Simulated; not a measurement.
## Self-trapping of an added electron in TiO2 (I4_1/amd)

Question: is an added electron in TiO2 (I4_1/amd) a free carrier or a small polaron? The trial puts it on one Ti atom. The model is a cell of 108 host atoms; several levels of theory are compared, with their cost.

Calculated with an electronic-structure code; plane-wave PAW DFT, PBE0 form with 0.15 exact exchange; relaxation of all atoms of a supercell at fixed charge in a uniform background; PAW set soft_1.

## Step 1: The structure

The cell holds 108 atoms: 36 Ti and 72 O. Cell: a = 11.307 Å, b = 11.307 Å, c = 10.946 Å, α = 110.1°, β = 110.1°, γ = 90.0°. It derives from TiO2 (space group I4_1/amd). Nearest the centre at fractional (0.667, 0.667, 0.500): Ti103 at 0.00 Å, O63 at 2.13 Å, O107 at 2.13 Å, O51 at 2.13 Å, O71 at 2.13 Å, O54 at 2.18 Å, O106 at 2.18 Å, Ti104 at 3.04 Å. The cell carries charge −1.

Known beforehand: the electronic dielectric constant, (6.85, 6.85, 6.28), and the static one, (61.01, 61.01, 29.18), computed on the host (DFPT, PBEsol).

The cell's shortest repeat is 10.9 Å.

The centre named in tables marks the trial (one Ti atom), and distances without another origin count from it. The distances above are those of the displaced start.

## Step 2: Relaxation with the electron, PBE0 (α = 0.15)

A share of exact exchange removes much of the self-interaction that would spread the carrier over the cell. Its share α is set to 1/ε∞ of the host. A carrier doesn't trap itself from the perfect lattice, where equivalent sites compete, so the atoms around the trial site start displaced and the spin starts there. The total moment is locked to that of one carrier.

File qm1_M1_trap.hrelax/input.yaml:

```yaml
crystal:
  lattice:
    - [0.0, -11.30689482, 0.0]
    - [11.30689482, 0.0, 0.0]
    - [-3.76896494, 3.76896494, 9.56052559]
  atoms:
    - { symbol: Ti, position: [0.0, 0.0, 0.0] }
    - { symbol: Ti, position: [0.25, 0.083333, 0.25] }
[... 12 atom lines left out ...]
    - { symbol: O, position: [0.319132, 0.485799, 0.457396] }
[... 2 atom lines left out ...]
    - { symbol: O, position: [0.264201, 0.597535, 0.292604] }
[... 8 atom lines left out ...]
    - { symbol: O, position: [0.319132, 0.819132, 0.457396] }
[... 3 atom lines left out ...]
    - { symbol: Ti, position: [0.0, 0.666667, 0.5] }
[... 2 atom lines left out ...]
    - { symbol: O, position: [0.069132, 0.735799, 0.707396] }
[... 7 atom lines left out ...]
    - { symbol: O, position: [0.597535, 0.264201, 0.292604] }
[... 4 atom lines left out ...]
    - { symbol: O, position: [0.514201, 0.014201, 0.542604] }
[... 2 atom lines left out ...]
    - { symbol: Ti, position: [0.583333, 0.416667, 0.25] }
    - { symbol: O, position: [0.650966, 0.467053, 0.452898] }
    - { symbol: O, position: [0.402465, 0.402465, 0.207396] }
    - { symbol: O, position: [0.514201, 0.347535, 0.042604] }
    - { symbol: O, position: [0.590562, 0.590562, 0.271685] }
[... 4 atom lines left out ...]
    - { symbol: O, position: [0.514201, 0.347535, 0.542604] }
    - { symbol: O, position: [0.597535, 0.597535, 0.792604] }
[... 1 atom line left out ...]
    - { symbol: Ti, position: [0.583333, 0.75, 0.25] }
    - { symbol: O, position: [0.650966, 0.834879, 0.452898] }
    - { symbol: O, position: [0.402465, 0.735799, 0.207396] }
    - { symbol: O, position: [0.514201, 0.680868, 0.042604] }
    - { symbol: O, position: [0.597535, 0.930868, 0.292604] }
    - { symbol: Ti, position: [0.333333, 0.666667, 0.5] }
    - { symbol: Ti, position: [0.583333, 0.75, 0.75] }
    - { symbol: O, position: [0.652465, 0.819132, 0.957396] }
    - { symbol: O, position: [0.402465, 0.735799, 0.707396] }
    - { symbol: O, position: [0.498455, 0.682367, 0.547102] }
    - { symbol: O, position: [0.597535, 0.930868, 0.792604] }
[... 6 atom lines left out ...]
    - { symbol: Ti, position: [0.666667, 0.0, 0.5] }
    - { symbol: Ti, position: [0.916667, 0.083333, 0.75] }
[... 1 atom line left out ...]
    - { symbol: O, position: [0.735799, 0.069132, 0.707396] }
    - { symbol: O, position: [0.847535, 0.014201, 0.542604] }
[... 3 atom lines left out ...]
    - { symbol: O, position: [0.985799, 0.485799, 0.457396] }
    - { symbol: O, position: [0.735799, 0.402465, 0.207396] }
[... 1 atom line left out ...]
    - { symbol: O, position: [0.930868, 0.597535, 0.292604] }
    - { symbol: Ti, position: [0.666667, 0.333333, 0.5] }
[... 2 atom lines left out ...]
    - { symbol: O, position: [0.735799, 0.402465, 0.707396] }
    - { symbol: O, position: [0.847535, 0.347535, 0.542604] }
    - { symbol: O, position: [0.930868, 0.597535, 0.792604] }
[... 1 atom line left out ...]
    - { symbol: Ti, position: [0.916667, 0.75, 0.25] }
    - { symbol: O, position: [0.985799, 0.819132, 0.457396] }
    - { symbol: O, position: [0.735799, 0.735799, 0.207396] }
[... 2 atom lines left out ...]
    - { symbol: Ti, position: [0.666667, 0.666667, 0.5], spin: 1.0 }
    - { symbol: Ti, position: [0.916667, 0.75, 0.75] }
    - { symbol: O, position: [0.985799, 0.819132, 0.957396] }
    - { symbol: O, position: [0.742772, 0.742772, 0.728315] }
    - { symbol: O, position: [0.86628, 0.682367, 0.547102] }
    - { symbol: O, position: [0.930868, 0.930868, 0.792604] }
  host:
    repeats: [3, 3, 2]
    atoms:
      - { symbol: Ti, position: [0.0, 0.0, 0.0] }
      - { symbol: Ti, position: [0.75, 0.25, 0.5] }
      - { symbol: O, position: [0.957396, 0.457396, 0.914792] }
      - { symbol: O, position: [0.207396, 0.207396, 0.414792] }
      - { symbol: O, position: [0.542604, 0.042604, 0.085208] }
      - { symbol: O, position: [0.792604, 0.792604, 0.585208] }
total_charge: -1
basis:
  ecutwfc: 420
  xc_grid: 2
hamiltonian:
  xc: { preset: pbe0, exx: 0.15 }
  pseudopotentials: { kind: paw, paw: { folder: soft_1 } }
kpoints:
  mp_grid: { grid: [1, 1, 1] }
magnetization:
  spin_polarized: true
  initial_magnetization: 1
  spin_locking: { lock_magnetization: hard }
scf:
  occupations: { method: fixed }
  max_iter: 100
output:
  forces: true
  charged_corrections:
    epsilon: [6.85, 6.85, 6.28]
    static_epsilon: [61.01, 61.01, 29.18]
    defect_position: [0.666667, 0.666667, 0.5]
relax:
  f_tol: 0.03
  max_steps: 45
  random_displacement: { amplitude: 0.02, seed: 506 }
checkpoint:
  write: "../qm1_M1_trap.hrelax.run"
  compress: false
  write_wavefunctions: true
  write_every: 100000
```

Launch:

```sh
> dft run input.yaml --threads 10 --pin off --max-ram 65945MiB --backend cuda --events-out ev --progress --plain --runs-dir out
```

Numbers of over 12 decimals in the logs are rounded to 6 here.

The program printed:

```text
[... repeated set-up lines and file paths are left out, and long positions are rounded to six places ...]
Engine: dft, x86_64-unknown-linux-gnu
Pseudopotentials: kind: paw
Pseudopotential: Ti, paw, valence charge 12, recommended cutoff 420 eV (normal), soft_1/Ti.paw
Pseudopotential: O, paw, valence charge 6, recommended cutoff 420 eV (normal), soft_1/O.paw
Functional definition: unnamed
  parameter a_1 = 0.15
  exchange = (1 - a_1)*pbe_x + a_1*exact_x
  correlation = pbe_c
davidson cushion auto → on  (no smearing: the cushion is to keep the highest requested band from converging to the state above it; pin scf.eigensolver.cushion to override)
device memory: the entry about to start is reckoned to put 6.8 GiB on a device that reports 78.6 GiB free
GPU FFT provider: cuFFT
GPU libraries: cuBLAS 13.8.2, cuFFT 12.4.0, cuSOLVER 12.3.4
Crystal: 108 atoms, lattice volume = 1222.274 Å³
Basis set: ecut = 420 eV, 23913 PW (Γ), exchange–correlation on 160×160×150 points (8 copies of the dense FFT grid, shifted against one another)
Bands: 541, of which v1, the nominal top of the filled ones, is band 433 counted from 1 (432 counted from 0)
Symmetry: 1 space group operations
k-points: 1
Non-local potential: Ti, projectors of the file, l = 0: 3, l = 1: 2, l = 2: 3, l = 3: 1
Non-local potential: O, projectors of the file, l = 0: 2, l = 1: 2, l = 2: 1
PAW form: soft (Blöchl's): semilocal exchange-correlation on the pseudo side does not see the compensation charge
PAW frozen core: Ti, regenerated for the run's functional, and the local potential with it (the file was generated under x = pbe(κ = 0.804, μ = 0.219515), c = pbe(β = 0.066725))
PAW frozen core: O, regenerated for the run's functional, and the local potential with it (the file was generated under x = pbe(κ = 0.804, μ = 0.219515), c = pbe(β = 0.066725))
PAW one-centre angular grid: Ti, 590 points (default); XC on 64 Gauss nodes
PAW one-centre angular grid: O, 110 points (default); XC on 64 Gauss nodes
Initial density: superposition of atomic densities (chi_scale 0.1, normalization cell, long waves kept (reshape's long-wave potential 0.08 eV rms))
Starting moments: Σ|m| = 1 μB on 1 of 108 sites
Initial wavefunctions: pseudopotential atomic-orbital guess
GPU buffer pool allocated for 480000 grid points (all kernels)
GPU transforms: local potential and band sums: pruned to the plane-wave sphere, on 75×75×75
Functional: x = pbe(κ = 0.804, μ = 0.219515), c = pbe(β = 0.066725), warm-up for x = 0.85 pbe(κ = 0.804, μ = 0.219515) + 0.15 exact, c = pbe(β = 0.066725)
iter 1 solved again at ethr=6.33e-3 eV; its pass at ethr=1.00e-1 eV (dr2=5.47e1 eV) is discarded
SCF iter   1: F=—  HF=-130989.715866 eV  |F-HF|=—  |Δ(HF+E_count)|=         —  Δρ=3.25e-2 (↑3.25e-2 ↓3.24e-2)  dr2=5.42e1  dr2_m=1.84e-1  M=1.000 μB ∫|m|=1.187 μB  β_m=0.30  ethr=6.33e-3  ⟨swp⟩=3.0  Hψ=6356  notcnv=0  reapply=1
preconditioner: auto → none  [insulator: Δε(μ)=0.063 eV  Ē_g=9.936 eV  n_scr=362 (ndim 8)  ℏωp=25.5 eV  f_vac=0.000]
SCF iter   2: F=—  HF=-130981.826205 eV  |F-HF|=—  |Δ(HF+E_count)|=    7.89e0  Δρ=2.16e-2 (↑2.16e-2 ↓1.90e-2)  dr2=1.86e1  dr2_m=4.11e-1  M=1.000 μB ∫|m|=1.262 μB  β_m=0.35  ethr=6.27e-3  ⟨swp⟩=5.5  Hψ=2414  notcnv=0  defer=1
SCF iter   3: F=—  HF=-130983.235617 eV  |F-HF|=—  |Δ(HF+E_count)|=    1.41e0  Δρ=2.11e-2 (↑2.11e-2 ↓1.57e-2)  dr2=2.88e1  dr2_m=2.09e-1  M=1.000 μB ∫|m|=1.590 μB  β_m=0.32  ethr=2.15e-3  ⟨swp⟩=4.0  Hψ=2612  notcnv=0
SCF iter   4: F=—  HF=-130983.099379 eV  |F-HF|=—  |Δ(HF+E_count)|=   1.36e-1  Δρ=1.69e-2 (↑1.69e-2 ↓9.26e-3)  dr2=1.34e1  dr2_m=3.48e-1  M=1.000 μB ∫|m|=1.214 μB  β_m=0.25  ethr=2.15e-3  ⟨swp⟩=4.0  Hψ=2457  notcnv=0
SCF iter   5: F=—  HF=-130981.812918 eV  |F-HF|=—  |Δ(HF+E_count)|=    1.29e0  Δρ=8.16e-3 (↑8.16e-3 ↓5.10e-3)  dr2=2.16e0  dr2_m=7.28e-2  M=1.000 μB ∫|m|=1.278 μB  β_m=0.55  ethr=1.55e-3  ⟨swp⟩=3.0  Hψ=2399  notcnv=0
SCF iter   6: F=—  HF=-130982.655636 eV  |F-HF|=—  |Δ(HF+E_count)|=   8.43e-1  Δρ=1.15e-2 (↑1.15e-2 ↓6.16e-3)  dr2=5.84e0  dr2_m=1.52e-1  M=1.000 μB ∫|m|=1.298 μB  β_m=0.39  ethr=2.50e-4  ⟨swp⟩=5.0  Hψ=2767  notcnv=0  recentre
SCF iter   7: F=—  HF=-130981.887712 eV  |F-HF|=—  |Δ(HF+E_count)|=   7.68e-1  Δρ=4.36e-3 (↑4.36e-3 ↓2.42e-3)  dr2=5.61e-1  dr2_m=3.85e-2  M=1.000 μB ∫|m|=1.270 μB  β_m=0.47  ethr=2.50e-4  ⟨swp⟩=4.0  Hψ=2612  notcnv=0
SCF iter   8: F=—  HF=-130981.942358 eV  |F-HF|=—  |Δ(HF+E_count)|=   5.46e-2  Δρ=2.29e-3 (↑2.29e-3 ↓1.95e-3)  dr2=3.25e-1  dr2_m=3.17e-3  M=1.000 μB ∫|m|=1.249 μB  β_m=0.39  ethr=6.49e-5  ⟨swp⟩=3.0  Hψ=2427  notcnv=0
SCF iter   9: F=—  HF=-130981.971876 eV  |F-HF|=—  |Δ(HF+E_count)|=   2.95e-2  Δρ=6.05e-3 (↑6.05e-3 ↓7.33e-4)  dr2=9.74e-1  dr2_m=8.78e-2  M=1.000 μB ∫|m|=1.264 μB  β_m=0.33  ethr=3.76e-5  ⟨swp⟩=4.0  Hψ=2528  notcnv=0  recentre
SCF iter  10: F=—  HF=-130981.924722 eV  |F-HF|=—  |Δ(HF+E_count)|=   4.72e-2  Δρ=1.15e-3 (↑1.15e-3 ↓9.24e-4)  dr2=8.52e-2  dr2_m=1.15e-3  M=1.000 μB ∫|m|=1.251 μB  β_m=0.29  ethr=3.76e-5  ⟨swp⟩=4.0  Hψ=2439  notcnv=0
iter 11 solved again at ethr=6.50e-7 eV; its pass at ethr=9.85e-6 eV (dr2=5.62e-3 eV) is discarded
SCF iter  11: F=—  HF=-130981.918727 eV  |F-HF|=—  |Δ(HF+E_count)|=   6.00e-3  Δρ=3.28e-4 (↑3.28e-4 ↓2.83e-4)  dr2=5.42e-3  dr2_m=8.65e-5  M=1.000 μB ∫|m|=1.257 μB  β_m=0.38  ethr=6.50e-7  ⟨swp⟩=3.0  Hψ=4978  notcnv=0
SCF iter  12: F=—  HF=-130981.918783 eV  |F-HF|=—  |Δ(HF+E_count)|=   5.64e-5  Δρ=1.17e-4 (↑1.17e-4 ↓9.21e-5)  dr2=4.72e-4  dr2_m=1.29e-5  M=1.000 μB ∫|m|=1.261 μB  β_m=0.36  ethr=6.27e-7  ⟨swp⟩=3.0  Hψ=2583  notcnv=0
SCF iter  13: F=—  HF=-130981.918760 eV  |F-HF|=—  |Δ(HF+E_count)|=   2.27e-5  Δρ=6.90e-5 (↑6.90e-5 ↓5.27e-5)  dr2=1.13e-4  dr2_m=9.66e-6  M=1.000 μB ∫|m|=1.262 μB  β_m=0.38  ethr=5.46e-8  ⟨swp⟩=3.0  Hψ=2834  notcnv=0
SCF iter  14: F=—  HF=-130981.918778 eV  |F-HF|=—  |Δ(HF+E_count)|=   1.73e-5  Δρ=5.37e-5 (↑5.37e-5 ↓3.39e-5)  dr2=7.25e-5  dr2_m=9.24e-6  M=1.000 μB ∫|m|=1.262 μB  β_m=0.32  ethr=1.30e-8  ⟨swp⟩=3.0  Hψ=2480  notcnv=0
SCF iter  15: F=—  HF=-130981.918778 eV  |F-HF|=—  |Δ(HF+E_count)|=   1.06e-7  Δρ=4.69e-5 (↑4.69e-5 ↓1.59e-5)  dr2=4.72e-5  dr2_m=8.08e-6  M=1.000 μB ∫|m|=1.263 μB  β_m=0.29  ethr=8.38e-9  ⟨swp⟩=3.0  Hψ=2441  notcnv=0
SCF iter  16: F=—  HF=-130981.918778 eV  |F-HF|=—  |Δ(HF+E_count)|=   3.89e-7  Δρ=2.45e-5 (↑2.45e-5 ↓8.44e-6)  dr2=6.34e-6  dr2_m=2.24e-6  M=1.000 μB ∫|m|=1.263 μB  β_m=0.30  ethr=5.46e-9  ⟨swp⟩=3.0  Hψ=2397  notcnv=0
SCF iter  17: F=—  HF=-130981.918780 eV  |F-HF|=—  |Δ(HF+E_count)|=   2.02e-6  Δρ=2.15e-5 (↑2.15e-5 ↓6.26e-6)  dr2=1.00e-5  dr2_m=1.30e-6  M=1.000 μB ∫|m|=1.263 μB  β_m=0.29  ethr=7.33e-10  ⟨swp⟩=4.0  Hψ=2730  notcnv=0
[...]
SCF iter   6: F=—  HF=-130976.381825 eV  |F-HF|=—  |Δ(HF+E_count)|=   5.96e-7  Δρ=2.59e-5 (↑2.59e-5 ↓2.08e-5)  dr2=2.14e-5  dr2_m=1.38e-6  M=1.000 μB ∫|m|=1.540 μB  β_m=0.49  ethr=5.70e-9  ⟨swp⟩=5.0  Hψ=2990  notcnv=0
SCF iter   7: F=-130976.381820 eV  HF=-130976.381823 eV  |F-HF|=2.51e-6  |Δ(HF+E_count)|=   2.73e-6  Δρ=1.12e-5 (↑1.12e-5 ↓9.70e-6)  dr2=3.49e-6  dr2_m=5.95e-7  M=1.000 μB ∫|m|=1.540 μB  ethr=2.41e-9  ⟨swp⟩=5.5  Hψ=2658  notcnv=0
SCF 18 stopped early in 7 iterations: F = -130976.381820 eV  dr2 = 3.49e-6
  Residual-converged pass: ⟨swp⟩=3.0  Hψ=3033  notcnv=0  max |occ|·‖R‖ = 4.5e-6 eV (tolerance 6.7e-6 eV)  dr2=3.72e-6  dr2_m=6.07e-7  dr2_onsite=4.71e-7  max |Δocc| = 0.0e0
hybrid outer 1: dexx = +1.998e-1 eV, tail = 1.08e-4 eV
SCF iter   1: F=—  HF=-130976.380005 eV  |F-HF|=—  |Δ(HF+E_count)|=         —  Δρ=1.89e-5 (↑1.86e-5 ↓1.89e-5)  dr2=6.65e-6  dr2_m=2.63e-7  M=1.000 μB ∫|m|=1.540 μB  β_m=0.30  ethr=6.23e-8  ⟨swp⟩=4.0  Hψ=2981  notcnv=0
SCF iter   2: F=—  HF=-130976.380009 eV  |F-HF|=—  |Δ(HF+E_count)|=   3.49e-6  Δρ=1.51e-5 (↑1.51e-5 ↓1.48e-5)  dr2=3.28e-6  dr2_m=2.02e-7  M=1.000 μB ∫|m|=1.540 μB  β_m=0.52  ethr=7.27e-10  ⟨swp⟩=6.0  Hψ=2861  notcnv=0
SCF iter   3: F=—  HF=-130976.380009 eV  |F-HF|=—  |Δ(HF+E_count)|=   3.19e-7  Δρ=4.85e-6 (↑4.40e-6 ↓4.85e-6)  dr2=8.88e-7  dr2_m=4.94e-8  M=1.000 μB ∫|m|=1.540 μB  β_m=0.51  ethr=3.75e-10  ⟨swp⟩=6.5  Hψ=2614  notcnv=0
SCF iter   4: F=—  HF=-130976.380008 eV  |F-HF|=—  |Δ(HF+E_count)|=   6.69e-8  Δρ=2.25e-6 (↑2.25e-6 ↓1.89e-6)  dr2=3.49e-7  dr2_m=2.05e-8  M=1.000 μB ∫|m|=1.540 μB  β_m=0.45  ethr=9.97e-11  ⟨swp⟩=6.0  Hψ=2813  notcnv=0
SCF iter   5: F=—  HF=-130976.380008 eV  |F-HF|=—  |Δ(HF+E_count)|=   6.64e-8  Δρ=1.39e-6 (↑1.39e-6 ↓1.07e-6)  dr2=1.63e-8  dr2_m=1.21e-8  M=1.000 μB ∫|m|=1.540 μB  β_m=0.53  ethr=3.89e-11  ⟨swp⟩=7.0  Hψ=2592  notcnv=0
SCF iter   6: F=-130976.380008 eV  HF=-130976.380008 eV  |F-HF|=1.63e-9  |Δ(HF+E_count)|=   4.77e-9  Δρ=8.23e-7 (↑8.23e-7 ↓6.92e-7)  dr2=5.47e-9  dr2_m=5.50e-9  M=1.000 μB ∫|m|=1.540 μB  ethr=8.56e-12 (applied; sched 1.73e-12)  ⟨swp⟩=8.5  Hψ=2532  notcnv=0
SCF 19 converged in 6 iterations: F = -130976.380008 eV  dr2 = 5.47e-9
  Residual-converged pass: ⟨swp⟩=2.0  Hψ=2173  notcnv=0  max |occ|·‖R‖ = 1.0e-6 eV (tolerance 3.1e-6 eV)  dr2=5.49e-9  dr2_m=5.64e-9  dr2_onsite=2.46e-9  max |Δocc| = 0.0e0
hybrid outer 2: dexx = +5.507e-6 eV, tail = 3.77e-8 eV, Δε = 3.54e-4 eV (about 6.53e-6 eV left of the loop's levels), ΔF = 2.05e-2 eV/Å (tail 2.82e-3)
the filled states extend beyond the cell (their overlap across the Brillouin zone is 0.001, against 0 in a metal and nearly 1 for localised states). With one k-point a hybrid's gap, moments and forces can then be wrong. [...]
this state was not tested for a lower state beside it, because the functional holds exact exchange (a hybrid, or Hartree-Fock), whose exchange loop this test does not read (fock_operator); [...]
relax step   8: F+E_penalty+E_count = -130976.38000857 eV  Δ(F+E_penalty+E_count) = -4.777e-3 eV  max|allowed force component| = 2.511e-2 eV/Å  Δτ_max = 0.0115 Å  (13 SCF iters, accepted)
hybrid SCF converged: 2 outer / 13 inner (+0 warm-up), last move |dexx| = 5.51e-6 eV, tail = 3.77e-8 eV
Magnetization: 1.0000 μB (433.0000 up, 432.0000 down)
Absolute magnetization: 1.5336 μB (∫|ρ↑−ρ↓|, with the PAW one-centre terms)
Spin contamination: 0.0022 ħ² per cell (⟨S²⟩ above its minimum at these occupations)
Per-site moments (μB) at R_I (Å): [(0.022217, 0.793989), (0.022088, 0.793590), (-0.00335264, 0.793239), [... 105 left out ...]
Free energy (F): -130976.380009 eV
Harris-Foulkes:  -130976.380009 eV  (|F-HF|=1.63e-9)
Internal energy: -130976.380009 eV  (E = F + TS)
E sigma→0 (E₀):  -130976.380009 eV
Fermi energy:    9.468456 (↑ 9.468456, ↓ 6.370881) eV
--- Per-component energies (eV) ---
  E_band       = -9644.169000
  E_kinetic    = 22262.234915
  E_local      = -65904.641767  (includes V_loc(G=0)·N_el)
  E_nonlocal   = 5717.031957
  E_hartree    = 25351.827895
  E_xc         = -8113.444330
  E_vxc        = -10266.983563  (∫ρ·V_xc dr)
  E_exx        = -1912.948285  (= α·E_x^exact, valence–valence)
  E_paw        = -48493.950971  (= ΣΔE_a)
  E_vpaw       = -8329.621913  (= ΣTr[D̂ρ^β])
  E_aug_tail   = 0.052152  (compensation charges beyond the density's cutoff)
  E_ewald      = -59877.782990
  E_core_change = -4.758583  (= ΣΔE_core)
  E_smearing   = -0.000000  (= −TS)
  E_closure    = -0.000001  (closes the sum)
  E_deformation_potential = -17.295867  (in the stress; not in F)
  Σ components = -130976.380009   (vs F -130976.380009, Δ=0.00e0)
--- Forces (eV/Å), atoms counted from 1 ---
  atom   1  Ti    -0.01283619    -0.00430609     0.00728352
  atom   2  Ti    -0.00336993     0.00644773     0.00161940
  [... 48 atoms left out ...]
  atom  51  O      0.02511523     0.00114137     0.00423638
  [... 2 atoms left out ...]
  atom  54  O      0.00032602     0.00258613     0.02162630
  [... 7 atoms left out ...]
  atom  62  Ti     0.00085825    -0.00485097     0.00495430
  atom  63  O     -0.02071054    -0.00123551    -0.00091543
  [... 4 atoms left out ...]
  atom  68  Ti    -0.00618251     0.00140247    -0.00707713
  [... 2 atoms left out ...]
  atom  71  O     -0.00268010    -0.02053308    -0.00376899
  [... 31 atoms left out ...]
  atom 103  Ti     0.00066968    -0.00125059    -0.00217063
  atom 104  Ti     0.00992694     0.00030551    -0.00377654
  [... 1 atom left out ...]
  atom 106  O      0.00304705     0.00047707    -0.01822122
  atom 107  O     -0.00260938     0.02387983    -0.00508284
  [... 1 atom left out ...]
  max |Σ_I F_I| component: 1.00e-4 eV/Å
--- Charged-cell corrections in eV (Makov–Payne, q = -1.000 e, ε = [61.010, 61.010, 29.180]) ---
  F (periodic)     = -130976.380009  (uncorrected; the corrections below are reported, never added to it)
  E_corr1          = +0.039566  (monopole, q²α_M/2ε̄L, of the cell on which ε is isotropic)
  F Makov-Payne    = -130976.340442  (F + E_corr1; no measured alignment; for a localised charge, not one spread in a band: unchecked)
  no potential alignment in this run, which stands beside a crystal: run the host's input off dft write-host-input, and read the two finished runs by dft place-levels (neither reads a slab, a wire or a sheet, whose cell leaves a vacuum)
--- Band table (eV) ---
  k-point 0 ↑: bands = ["-52.3903", "-52.3790", "-52.3782", "-52.3780", [... 483 left out ...] "11.5964", "11.5968", "11.5973", "11.6040"]
  k-point 0 ↓: bands = ["-52.3560", "-52.3446", "-52.3438", "-52.3436", [... 483 left out ...] "11.6226", "11.6230", "11.6234", "11.6432"]
  guard bands above this table: 50 of the run's 541 bands. The solve was not asked for them (output.publish_guard_bands: true or output.eigenvalues: true publishes all)
--- Relaxed structure (8 steps of the walk, 6 accepted, 0 SCFs on fresh bases) ---
  F+E_penalty+E_count = -130976.38000857 eV   max|allowed force component| = 2.511e-2 eV/Å
  atoms:
    - { symbol: Ti, position: [0.000215, -4.851149155630456e-5, -8.768892276533791e-5] }
    - { symbol: Ti, position: [0.249745, 0.083505, 0.249855] }
    [... 48 atoms left out ...]
    - { symbol: O, position: [0.652277, 0.485827, 0.457427] }
    [... 2 atoms left out ...]
    - { symbol: O, position: [0.597388, 0.597240, 0.291929] }
    [... 7 atoms left out ...]
    - { symbol: Ti, position: [0.582776, 0.750062, 0.249644] }
    - { symbol: O, position: [0.652198, 0.819179, 0.457516] }
    [... 4 atoms left out ...]
    - { symbol: Ti, position: [0.582977, 0.750374, 0.749995] }
    [... 2 atoms left out ...]
    - { symbol: O, position: [0.513884, 0.680924, 0.542213] }
    [... 31 atoms left out ...]
    - { symbol: Ti, position: [0.666712, 0.666316, 0.499869] }
    - { symbol: Ti, position: [0.916337, 0.750237, 0.750073] }
    [... 1 atom left out ...]
    - { symbol: O, position: [0.735828, 0.735727, 0.707709] }
    - { symbol: O, position: [0.847229, 0.680901, 0.542204] }
    [... 1 atom left out ...]
```

Run time: 82 s. Hardware: 1 × NVIDIA H100 80GB HBM3 with 10 threads of AMD EPYC 7R13 (Zen 3), shared host; peak memory 2.8 GiB; 3.7 min of CPU time.

(Continued in part 2 of 2.)

[Logs are printed without paths, hosts, clocks, repeated set-up lines and the standing remarks that a program may print on its own settings, such as how far it seeks lower states.]

[Hosts, paths, dates, database ids (printed as entryN), source tags and the programs' standing remarks are cut or masked in the printed files.]

[For some hosts the program warned that the k-mesh of the response run may be too coarse for force constants and the static dielectric constant; such warnings are not shown here.]
